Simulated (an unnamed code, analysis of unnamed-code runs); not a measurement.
# F_O under the (001) surface of Sr2SnO4: energy against depth, part 2 of 2

Question: does neutral F_O prefer the (001) surface of Sr2SnO4 or the inside, and by how much? The same defect is put at one site in each of several layers from the top towards the middle of one slab. Model: a cell of 56 host atoms with 1 O taken out and 1 F put in.

unnamed code; plane-wave PAW DFT, PBE; a slab with vacuum, neutral defects.

So far. Step 2 (The clean slab): On a dense mesh the slab's energy differs by under 1 meV an atom, so the sampling is kept; the layers are compared at one sampling, where most of this error should cancel, which was not tested. Step 3 (Does the supercell reconstruct?): Atoms end at most 0.55 Å from the small cell's positions: the larger cell lets the slab distort, and the defects are built on the new structure.

### Step 4. The defect, layer by layer (continued)

Level of this step: plane-wave PAW DFT, PBE, periodic cell with vacuum; relaxation of a neutral defect in a slab; PAW set soft_1 (unnamed code).

The steps of the relaxation:

```tsv
step	energy less that of the first step (eV)	largest force component (eV/Å)
1	0.0000	3.1609
2	-0.8914	0.7791
3	-1.1296	0.7387
4	-0.9587	0.7207
5	-1.1875	0.1008
6	-1.1843	0.1458
7	-1.1985	0.0274
```

Relaxation steps 4, 6 were tried and not accepted.

The atoms that moved most (Å, from the sites as typed, ahead of the random displacement, the mean shift of all atoms taken out):

```tsv
atom	dx	dy	dz	length
F8	0.026	-0.189	0.155	0.246
O10	0.031	-0.042	0.148	0.157
O23	-0.006	-0.053	0.129	0.139
Sr29	0.102	-0.083	0.021	0.133
Sn5	-0.021	0.006	-0.123	0.125
Sr43	0.053	0.077	0.068	0.116
O50	0.025	0.104	0.005	0.107
Sr1	-0.075	-0.072	0.014	0.105
```

Neighbours of F8 at the end:

```tsv
atom	distance (Å)
Sn5	2.389
Sr29	2.508
Sr1	2.577
O9	2.921
O10	2.957
O38	3.035
O23	3.089
Sr43	3.434
O22	3.462
```

All relaxations:

```tsv
layer	depth (Å)	moment (μB)	outcome	structures computed	largest displacement from the input (Å)	time
1	0.00	1	converged	7	0.25	14 s
2	1.82	1	converged	11	0.26	22 s
3	4.14	1	converged	9	0.27	14 s
```

The relaxation ends 21 meV an atom lower than the displaced start, with a largest force component of 0.027 eV/Å.

### Step 5. Energies and states

Single points on the relaxed structures give the energies, all at one sampling, and show where the defect's states lie.

File layer1_M1.point.pbe/input.yaml:

```yaml
crystal:
  lattice:
    - [8.128364, 0.0, 0.0]
    - [0.0, 8.128364, 0.0]
    - [0.0, 0.0, 23.0]
  atoms:
    - { symbol: Sr, position: [0.27424448, 0.25592057, 0.72418704] }
    - { symbol: Sr, position: [0.46664459, 0.48480393, 0.27436717] }
[... 2 atom lines left out ...]
    - { symbol: Sn, position: [0.50371299, 0.50734845, 0.63552194] }
[... 2 atom lines left out ...]
    - { symbol: F, position: [0.52518214, 0.446411, 0.73682599] }
[... 1 atom line left out ...]
    - { symbol: O, position: [0.25994675, 0.55270938, 0.65726812] }
[... 12 atom lines left out ...]
    - { symbol: O, position: [0.55760292, 0.74902607, 0.6564218] }
[... 5 atom lines left out ...]
    - { symbol: Sr, position: [0.77785502, 0.27278107, 0.72450237] }
[... 26 atom lines left out ...]
    - { symbol: O, position: [0.9939738, 0.69025782, 0.34860577] }
basis:
  ecutwfc: 420
  xc_grid: 2
hamiltonian:
  xc: pbe
  pseudopotentials: { kind: paw, paw: { folder: soft_1 } }
kpoints:
  mp_grid: { grid: [2, 2, 1] }
magnetization:
  spin_polarized: true
  initial_magnetization: 1
  spin_locking: { lock_magnetization: hard }
scf:
  occupations: { method: fermi_dirac, width: 0.01 }
  max_iter: 80
output:
  forces: true
  eigenvalues: true
  eigenstates: { localisation: true }
  populations: true
  write_density: true
  write_potential: true
  volumetric_format: npy
checkpoint:
  write: "../layer1_M1.point.pbe.run"
  compress: false
  write_wavefunctions: false
  write_every: 100000
```

On the command line:

```bash
dft run input.yaml --threads 32 --pin off --max-ram 84787MiB --backend cuda --events-out ev --progress --plain --runs-dir out --max-vram 78GiB
```

The log of the run:

```text
[...]
Crystal: 56 atoms, lattice volume = 1519.617 Å³
Basis set: ecut = 420 eV, 29653 PW (Γ), exchange–correlation on 120×120×320 points (8 copies of the dense FFT grid, shifted against one another)
Bands: 289, of which v1, the nominal top of the filled ones, is band 233 counted from 1 (232 counted from 0)
[...]
spin=Collinear: Resta preconditioning applied to the charge; magnetization (m = ρ↑ − ρ↓) channel mixes plain (no charge-response kernel on spin).
SCF iter   2: F=—  HF=-123356.914093 eV  |F-HF|=—  |Δ(HF+E_count)|=    5.50e1  Δρ=1.79e-2 (↑1.74e-2 ↓1.79e-2)  dr2=2.98e1  dr2_m=1.07e-2  M=1.000 μB ∫|m|=1.026 μB  β_m=0.37  ethr=3.10e-3  ⟨swp⟩=4.0  H [...]
[...]
SCF iter   5: F=—  HF=-123349.488579 eV  |F-HF|=—  |Δ(HF+E_count)|=   1.35e-1  Δρ=1.31e-3 (↑1.31e-3 ↓1.30e-3)  dr2=1.34e-1  dr2_m=9.96e-4  M=1.000 μB ∫|m|=1.044 μB  β_m=0.53  ethr=2.93e-4  ⟨swp⟩=5.6   [...]
SCF iter   6: F=—  HF=-123349.506165 eV  |F-HF|=—  |Δ(HF+E_count)|=   1.76e-2  Δρ=5.07e-4 (↑5.07e-4 ↓4.28e-4)  dr2=1.90e-2  dr2_m=3.14e-4  M=1.000 μB ∫|m|=1.041 μB  β_m=0.71  ethr=2.89e-5  ⟨swp⟩=4.8   [...]
[...]
SCF 1 converged in 16 iterations: F = -123349.518235 eV  dr2 = 2.24e-8
[...]
SCF converged after 16 iterations
[...]
--- Löwdin populations: 56 sites ---
[...]
spilling = 0.012019 (of n_electrons = 465.000000)
[...]
```

The job ended after 5.6 s (1 × NVIDIA GB200 with 32 threads of Arm Neoverse V2, shared host; peak memory 2.6 GiB; 55 s of CPU time).

States next to the filling edge at the first k-point, on the run's own zero (eigenstates.tsv). The participation number counts the atoms that a state is spread over, of 56; bands count from 0.

```tsv
spin	band	energy (eV)	occupation	participation	largest share on	share
down	226	2.485	1.00	8.1	O21	0.18
down	227	2.515	1.00	7.5	O35	0.18
down	228	2.593	1.00	6.6	O7	0.20
down	229	2.612	1.00	11.9	O35	0.13
down	230	2.615	1.00	11.8	O49	0.14
down	231	2.710	1.00	7.1	O7	0.20
down	232	4.955	0.00	27.2	F8	0.06
down	233	5.472	0.00	24.6	O35	0.07
down	234	6.101	0.00	16.5	F8	0.11
down	235	6.565	0.00	20.9	O35	0.08
down	236	7.235	0.00	11.3	F8	0.14
up	228	2.588	1.00	6.6	O7	0.20
up	229	2.607	1.00	11.8	O35	0.13
up	230	2.610	1.00	11.7	O49	0.14
up	231	2.705	1.00	7.1	O7	0.20
up	232	4.875	1.00	24.6	F8	0.08
up	233	5.430	1.00	23.9	O35	0.07
up	234	5.894	0.00	16.1	F8	0.13
up	235	6.489	0.00	21.4	O35	0.08
up	236	7.103	0.00	9.4	Sr29	0.17
up	237	7.159	0.00	5.9	Sr43	0.29
up	238	7.287	0.00	13.7	Sr15	0.16
```

The atoms' spheres hold 0.29 of the 1 μB, none over 0.03 μB.

Against the clean slab and O (O2 molecule) and F (F2 molecule):

```tsv
layer	depth (Å)	total moment (μB)	formation energy (eV)	against the deepest layer (eV)
1	0.00	1	-0.40	-0.28
2	1.82	1	0.41	0.53
3	4.14	1	-0.12	0.00
```

### Step 6. Outcome

- highest less deepest of the layers obtained (PBE): -0.28 eV
- layer of the lowest energy (PBE): 1

**Reading.** Under PBE F_O is 0.28 eV lower in layer 1 than in layer 3, 4.1 Å down, so it segregates to the surface. At 600 K the Boltzmann factor between the best layer and the deepest is about 210 a site, entropy of vibration left out. The two deepest layers differ by 0.53 eV, so it has not levelled off: the slab is too thin, or the sites are unlike. In layer 1, 2 and 3 the held moment leaves filled levels above empty ones of the other spin, so that state is a constrained one and its energy an upper bound. The clean slab's gap at this sampling is 2.53 eV. Limits: neutral states alone; one site a layer, which need not be the same crystallographic site in every layer, at most four layers; one defect on one side of the slab, 8.1 Å from its images and with no dipole correction; the deepest layer of so thin a slab is not yet bulk, and the thickness was not varied; the in-plane lattice is the database's, not relaxed here; no adsorbates, no temperature.

[Logs are printed without paths, hosts, clocks, repeated set-up lines and the standing remarks that a program may print on its own settings, such as how far it seeks lower states.]

[Hosts, paths, dates, database ids (printed as entryN), source tags and the programs' standing remarks are cut or masked in the printed files.]

[Maps of the electrostatic potential energy from the unnamed code leave out the sawtooth potential of an applied field or a dipole correction, so their vacuum need not be flat.]
